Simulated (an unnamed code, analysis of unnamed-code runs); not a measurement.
# Pd adatom (on top) on monolayer SnS2, part 2 of 3

Question: how strongly does the Pd adatom (on top) bind to monolayer SnS2, in which spin state, and does it put states into the gap? Model: a cell of 27 host atoms with 1 Pd put in, with vacuum above and below.

unnamed code; plane-wave PAW DFT, LDA and PBEsol; supercells relaxed in a periodic cell with vacuum, the primitive cell and the final single points with the Coulomb interaction cut along the normal.

So far. Step 4 (Band edges against the vacuum level): The band edges were searched for over the zone, on the density of this mesh. The valence top lies 6.88 eV and the conduction bottom 5.42 eV below the vacuum level: a gap of 1.45 eV.

### Step 5. Relaxing the neutral defect

Level of this step: plane-wave PAW DFT, LDA, fully periodic cell with vacuum; relaxation of a defect in a monolayer at fixed charge, a uniform background where charged (unnamed code).

Atoms start from random displacements, so no symmetry is imposed. The relaxation runs in a plain periodic cell, 22 Å high against 38 Å with the cut-off, with 19 Å between the perfect sheet and its image; that is cheaper, but a defect with a dipole feels the field of its images there. Several total moments are run in turn (0 without spin polarisation, the others held), because an open shell can settle in more than one spin state.

Contents of q0.relax_smeared/input.yaml:

```yaml
crystal:
  lattice:
    - [10.85129821, -8.5e-07, 0.0]
    - [-5.42564836, 9.39750034, 0.0]
    - [0.0, 0.0, 22.0]
  atoms:
    - { symbol: Sn, position: [0.33333333, 0.33333333, 0.5] }
    - { symbol: S, position: [0.11111111, 0.22222222, 0.43327726] }
    - { symbol: S, position: [0.22222222, 0.11111111, 0.56672274] }
    - { symbol: Sn, position: [0.33333333, 0.66666667, 0.5] }
    - { symbol: S, position: [0.11111111, 0.55555556, 0.43327726] }
    - { symbol: S, position: [0.22222222, 0.44444444, 0.56672274] }
    - { symbol: Sn, position: [0.33333333, 1.0, 0.5] }
    - { symbol: S, position: [0.11111111, 0.88888889, 0.43327726] }
    - { symbol: S, position: [0.22222222, 0.77777778, 0.56672274] }
    - { symbol: Sn, position: [0.66666667, 0.33333333, 0.5] }
    - { symbol: S, position: [0.44444444, 0.22222222, 0.43327726] }
    - { symbol: S, position: [0.55555556, 0.11111111, 0.56672274] }
    - { symbol: Sn, position: [0.66666667, 0.66666667, 0.5] }
    - { symbol: S, position: [0.44444444, 0.55555556, 0.43327726] }
    - { symbol: S, position: [0.55555556, 0.44444444, 0.56672274] }
    - { symbol: Sn, position: [0.66666667, 1.0, 0.5] }
    - { symbol: S, position: [0.44444444, 0.88888889, 0.43327726] }
    - { symbol: S, position: [0.55555556, 0.77777778, 0.56672274] }
    - { symbol: Sn, position: [1.0, 0.33333333, 0.5] }
    - { symbol: S, position: [0.77777778, 0.22222222, 0.43327726] }
    - { symbol: S, position: [0.88888889, 0.11111111, 0.56672274] }
    - { symbol: Sn, position: [1.0, 0.66666667, 0.5] }
    - { symbol: S, position: [0.77777778, 0.55555556, 0.43327726] }
    - { symbol: S, position: [0.88888889, 0.44444444, 0.56672274] }
    - { symbol: Sn, position: [1.0, 1.0, 0.5] }
    - { symbol: S, position: [0.77777778, 0.88888889, 0.43327726] }
    - { symbol: S, position: [0.88888889, 0.77777778, 0.56672274] }
    - { symbol: Pd, position: [0.555556, 0.444444, 0.67550127] }
basis:
  ecutwfc: 420
  xc_grid: 2
hamiltonian:
  xc: lda
kpoints:
  mp_grid: { grid: [2, 2, 1] }
scf:
  occupations: { method: fermi_dirac, width: 0.01 }
  max_iter: 100
output:
  forces: true
relax:
  f_tol: 0.03
  max_steps: 80
  random_displacement: { amplitude: 0.08, seed: 5432 }
```

On the command line:

```sh
$ dft run input.yaml --threads 4 --pin off --max-ram 10362MiB --backend cpu --events-out ev --progress --plain --runs-dir out
```

Numbers of over 12 decimals in the logs are rounded to 6 here.

The program printed:

```text
[...]
Crystal: 28 atoms, lattice volume = 2243.452 Å³
Basis set: ecut = 420 eV, 43729 PW (Γ), exchange–correlation on 150×150×300 points (8 copies of the dense FFT grid, shifted against one another)
Bands: 154, of which v1, the nominal top of the filled ones, is band 126 counted from 1 (125 counted from 0)
Symmetry: 1 space group operations
k-points: 4
[...]
SCF iter   1: F=—  HF=-75418.357556 eV  |F-HF|=—  |Δ(HF+E_count)|=         —  Δρ=4.57e-3  dr2=6.49e-1  ethr=1.77e-3  ⟨swp⟩=7.8  Hψ=2813  notcnv=0  defer=50
[...]
SCF iter   8: F=-75418.170195 eV  HF=-75418.170196 eV  |F-HF|=1.85e-6  |Δ(HF+E_count)|=   1.52e-5  Δρ=1.65e-5  dr2=8.18e-6  ethr=8.93e-9  ⟨swp⟩=3.0  Hψ=2348  notcnv=0
SCF 1 converged in 8 iterations: F = -75418.170195 eV  dr2 = 8.18e-6
[...]
relax step   1: F+E_penalty+E_count = -75418.17019454 eV  Δ(F+E_penalty+E_count) = +0.000e0 eV  max|allowed force component| = 1.578e0 eV/Å  Δτ_max = 0.0000 Å  (8 SCF iters, dr2 threshold 2.25e-5 eV, accepted)
[...]
relax step   2: F+E_penalty+E_count = -75418.69917863 eV  Δ(F+E_penalty+E_count) = -5.290e-1 eV  max|allowed force component| = 9.382e-1 eV/Å  Δτ_max = 0.1994 Å  (7 SCF iters, dr2 threshold 1.00e-4 eV, accepted)
relax step   3: F+E_penalty+E_count = -75419.02851967 eV  Δ(F+E_penalty+E_count) = -3.293e-1 eV  max|allowed force component| = 4.003e-1 eV/Å  Δτ_max = 0.0966 Å  (7 SCF iters, dr2 threshold 5.50e-5 eV, accepted)
relax step   4: F+E_penalty+E_count = -75419.04085846 eV  Δ(F+E_penalty+E_count) = -1.234e-2 eV  max|allowed force component| = 5.643e-2 eV/Å  Δτ_max = 0.1760 Å  (7 SCF iters, dr2 threshold 2.92e-5 eV, accepted)
relax step   5: F+E_penalty+E_count = -75419.05618538 eV  Δ(F+E_penalty+E_count) = -1.533e-2 eV  max|allowed force component| = 8.273e-2 eV/Å  Δτ_max = 0.1959 Å  (10 SCF iters, accepted)
relax step   6: F+E_penalty+E_count = -75419.08669524 eV  Δ(F+E_penalty+E_count) = -3.051e-2 eV  max|allowed force component| = 1.762e-1 eV/Å  Δτ_max = 0.1961 Å  (10 SCF iters, accepted)
relax step   7: F+E_penalty+E_count = -75419.14130279 eV  Δ(F+E_penalty+E_count) = -5.461e-2 eV  max|allowed force component| = 2.532e-1 eV/Å  Δτ_max = 0.1902 Å  (7 SCF iters, dr2 threshold 3.11e-5 eV, accepted)
relax step   8: F+E_penalty+E_count = -75419.23379588 eV  Δ(F+E_penalty+E_count) = -9.249e-2 eV  max|allowed force component| = 4.070e-1 eV/Å  Δτ_max = 0.1949 Å  (7 SCF iters, dr2 threshold 6.41e-5 eV, accepted)
relax step   9: F+E_penalty+E_count = -75419.37825646 eV  Δ(F+E_penalty+E_count) = -1.445e-1 eV  max|allowed force component| = 6.009e-1 eV/Å  Δτ_max = 0.1949 Å  (7 SCF iters, dr2 threshold 1.00e-4 eV, accepted)
relax step  10: F+E_penalty+E_count = -75419.58573237 eV  Δ(F+E_penalty+E_count) = -2.075e-1 eV  max|allowed force component| = 7.975e-1 eV/Å  Δτ_max = 0.1954 Å  (7 SCF iters, dr2 threshold 1.00e-4 eV, accepted)
relax step  11: F+E_penalty+E_count = -75419.84549044 eV  Δ(F+E_penalty+E_count) = -2.598e-1 eV  max|allowed force component| = 9.256e-1 eV/Å  Δτ_max = 0.1953 Å  (7 SCF iters, dr2 threshold 1.00e-4 eV, accepted)
relax step  12: F+E_penalty+E_count = -75420.11927060 eV  Δ(F+E_penalty+E_count) = -2.738e-1 eV  max|allowed force component| = 8.073e-1 eV/Å  Δτ_max = 0.1950 Å  (8 SCF iters, dr2 threshold 1.00e-4 eV, accepted)
relax step  13: F+E_penalty+E_count = -75420.27519513 eV  Δ(F+E_penalty+E_count) = -1.559e-1 eV  max|allowed force component| = 3.235e-1 eV/Å  Δτ_max = 0.1967 Å  (8 SCF iters, dr2 threshold 1.00e-4 eV, accepted)
relax step  14: F+E_penalty+E_count = -75420.35316605 eV  Δ(F+E_penalty+E_count) = -7.797e-2 eV  max|allowed force component| = 3.247e-2 eV/Å  Δτ_max = 0.1831 Å  (8 SCF iters, dr2 threshold 1.68e-5 eV, accepted)
[...]
relax step  15: F+E_penalty+E_count = -75420.35464275 eV  Δ(F+E_penalty+E_count) = -1.477e-3 eV  max|allowed force component| = 9.816e-3 eV/Å  Δτ_max = 0.0241 Å  (8 SCF iters, accepted)
SCF converged after 8 iterations
Free energy (F): -75420.354643 eV
[...]
Internal energy: -75420.354643 eV  (E = F + TS)
E sigma→0 (E₀):  -75420.354643 eV
Fermi energy:    -1.908639 eV
[...]
--- Forces (eV/Å), atoms counted from 1 ---
  atom   1  Sn     0.00126936    -0.00081566    -0.00657197
  atom   2  S     -0.00008428     0.00179186     0.00306210
  atom   3  S      0.00267250    -0.00170843     0.00169447
  atom   4  Sn    -0.00061208     0.00030997    -0.00153904
  atom   5  S     -0.00027140     0.00118669     0.00433693
  atom   6  S     -0.00487572     0.00237361     0.00152720
  atom   7  Sn     0.00030344     0.00149353    -0.00486045
  atom   8  S      0.00118056    -0.00120473     0.00294536
  atom   9  S      0.00399965    -0.00287594     0.00112119
  atom  10  Sn    -0.00981628     0.00487989    -0.00273079
  atom  11  S      0.00151504    -0.00026572     0.00419391
  atom  12  S     -0.00027754     0.00164098     0.00116450
  atom  13  Sn     0.00058797    -0.00114897    -0.00546164
  atom  14  S     -0.00177148     0.00098973     0.00620274
  atom  15  S      0.00366144    -0.00267487    -0.00228377
  atom  16  Sn     0.00159260    -0.00917059    -0.00052179
  atom  17  S     -0.00234765    -0.00029559     0.00532897
  atom  18  S     -0.00498883     0.00458447    -0.00011838
  atom  19  Sn     0.00854852     0.00220725    -0.00081348
  atom  20  S      0.00007564     0.00170456    -0.00479757
  atom  21  S     -0.00116067     0.00057923     0.00408966
  atom  22  Sn    -0.00150419     0.00073874    -0.00589775
  atom  23  S      0.00177392    -0.00241649     0.00334679
  atom  24  S     -0.00163760     0.00050884     0.00149812
  atom  25  Sn     0.00116760    -0.00059309    -0.00467029
  atom  26  S     -0.00135743     0.00034849     0.00265398
  atom  27  S      0.00373797    -0.00180571     0.00192638
  atom  28  Pd    -0.00137509    -0.00036484    -0.00483157
  max |Σ_I F_I| component: 6.19e-6 eV/Å
--- Relaxed structure (15 steps of the walk, 15 accepted, 0 SCFs on fresh bases) ---
  F+E_penalty+E_count = -75420.35464275 eV   max|allowed force component| = 9.816e-3 eV/Å
  atoms:
    - { symbol: Sn, position: [0.336506, 0.327036, 0.495875] }
    - { symbol: S, position: [0.108991, 0.216374, 0.435785] }
    - { symbol: S, position: [0.228194, 0.110534, 0.568472] }
    - { symbol: Sn, position: [0.336524, 0.663757, 0.495815] }
    - { symbol: S, position: [0.108962, 0.546913, 0.435785] }
    - { symbol: S, position: [0.241234, 0.447743, 0.568278] }
    - { symbol: Sn, position: [0.337143, 0.995740, 0.503711] }
    - { symbol: S, position: [0.115372, 0.884861, 0.436475] }
    - { symbol: S, position: [0.228237, 0.772087, 0.568461] }
    - { symbol: Sn, position: [0.671489, 0.328779, 0.507661] }
    - { symbol: S, position: [0.453389, 0.216413, 0.435818] }
    - { symbol: S, position: [0.554889, 0.104508, 0.573362] }
    - { symbol: Sn, position: [0.673240, 0.663771, 0.495876] }
    - { symbol: S, position: [0.448790, 0.551477, 0.429725] }
    - { symbol: S, position: [0.552515, 0.447770, 0.568339] }
    - { symbol: Sn, position: [0.671447, 0.996959, 0.507579] }
    - { symbol: S, position: [0.453395, 0.891289, 0.435771] }
    - { symbol: S, position: [0.552522, 0.759009, 0.568292] }
    - { symbol: Sn, position: [1.003304, 0.328819, 0.507556] }
    - { symbol: S, position: [0.782016, 0.218187, 0.441382] }
    - { symbol: S, position: [0.895639, 0.104659, 0.573317] }
    - { symbol: Sn, position: [1.004525, 0.663113, 0.503759] }
    - { symbol: S, position: [0.783892, 0.546914, 0.435839] }
    - { symbol: S, position: [0.895740, 0.445312, 0.573371] }
    - { symbol: Sn, position: [1.004506, 0.995764, 0.503718] }
    - { symbol: S, position: [0.783879, 0.891265, 0.435794] }
    - { symbol: S, position: [0.889723, 0.772099, 0.568487] }
    - { symbol: Pd, position: [0.448739, 0.551530, 0.625268] }
```

Run time: 1.9 min. Hardware: 4 threads of AMD EPYC 9R45, shared host; peak memory 6.2 GiB; 7.1 min of CPU time.

In the next tables energies count from the displaced start, and moves from the positions in the input.

Relaxation path:

| step | energy less that of the first step (eV) | largest force component (eV/Å) |
| --- | --- | --- |
| 1 | 0.0000 | 1.5783 |
| 2 | -0.5290 | 0.9382 |
| 3 | -0.8583 | 0.4003 |
| 4 | -0.8707 | 0.0564 |
| 5 | -0.8860 | 0.0827 |
| 6 | -0.9165 | 0.1762 |
| 7 | -0.9711 | 0.2532 |
| 8 | -1.0636 | 0.4070 |
| 9 | -1.2081 | 0.6009 |
| 10 | -1.4155 | 0.7975 |
| 11 | -1.6753 | 0.9256 |
| 12 | -1.9491 | 0.8073 |
| 13 | -2.1050 | 0.3235 |
| 14 | -2.1830 | 0.0325 |
| 15 | -2.1844 | 0.0098 |

The atoms that moved most (Å, from the sites as typed, ahead of the random displacement, the mean shift of all atoms taken out):

| atom | dx | dy | dz | length |
| --- | --- | --- | --- | --- |
| Pd28 | -1.744 | 1.007 | -1.124 | 2.306 |
| S18 | 0.065 | -0.176 | 0.016 | 0.188 |
| S6 | 0.184 | 0.032 | 0.015 | 0.188 |
| S20 | 0.064 | -0.037 | 0.159 | 0.176 |
| S21 | 0.104 | -0.060 | 0.126 | 0.174 |
| Sn10 | 0.073 | -0.042 | 0.150 | 0.172 |
| Sn16 | 0.064 | -0.028 | 0.148 | 0.164 |
| Sn19 | 0.056 | -0.042 | 0.147 | 0.163 |

The relaxed structure:

```xyz
28
Lattice="10.8513 0.0000 0.0000 -5.4256 9.3975 0.0000 0.0000 0.0000 22.0000" Properties=species:S:1:pos:R:3
Sn    1.8771    3.0733   10.9093
S     0.0087    2.0334    9.5873
S     1.8765    1.0387   12.5064
Sn    0.0504    6.2377   10.9079
S    -1.7850    5.1396    9.5873
S     0.1884    4.2077   12.5021
Sn   -1.7441    9.3575   11.0816
S    -3.5490    8.3155    9.6025
S    -1.7124    7.2557   12.5061
Sn    5.5027    3.0897   11.1685
S     3.7457    2.0337    9.5880
S     5.4542    0.9821   12.6140
Sn    3.7041    6.2378   10.9093
S     1.8778    5.1825    9.4539
S     3.5661    4.2079   12.5035
Sn    1.8769    9.3689   11.1667
S     0.0841    8.3759    9.5870
S     1.8775    7.1328   12.5024
Sn    9.1031    3.0901   11.1662
S     7.3021    2.0504    9.7104
S     9.1510    0.9835   12.6130
Sn    7.3026    6.2316   11.0827
S     5.5389    5.1396    9.5885
S     7.3038    4.1848   12.6142
Sn    5.4975    9.3577   11.0818
S     3.6704    8.3757    9.5875
S     5.4655    7.2558   12.5067
Pd    1.8770    5.1830   13.7559
```

All neutral relaxations:

| moment (μB) | filling | outcome | structures computed | largest displacement from the input (Å) | added thickness (Å) | time |
| --- | --- | --- | --- | --- | --- | --- |
| 0 | smeared | converged | 15 | 2.31 | 1.37 | 1.9 min |
| 2 | smeared | converged | 20 | 2.91 | 0.35 | 6.8 min |

With the common shift of the atoms taken out, the largest displacement is 2.31 Å, and the sheet with its defect is 1.37 Å thicker than the perfect one.

The adatom ends 1.14 Å above the sheet's highest atom, with S15 at 2.32 Å, S18 at 2.32 Å, S6 at 2.32 Å and Sn1 at 3.54 Å nearest.

(Part 2 of 3 ends here.)

[Logs are printed without paths, hosts, clocks, repeated set-up lines and the standing remarks that a program may print on its own settings, such as how far it seeks lower states.]

[Hosts, paths, dates, database ids (printed as entryN), source tags and the programs' standing remarks are cut or masked in the printed files.]

[Maps of the electrostatic potential energy from the unnamed code leave out the sawtooth potential of an applied field or a dipole correction, so their vacuum need not be flat.]
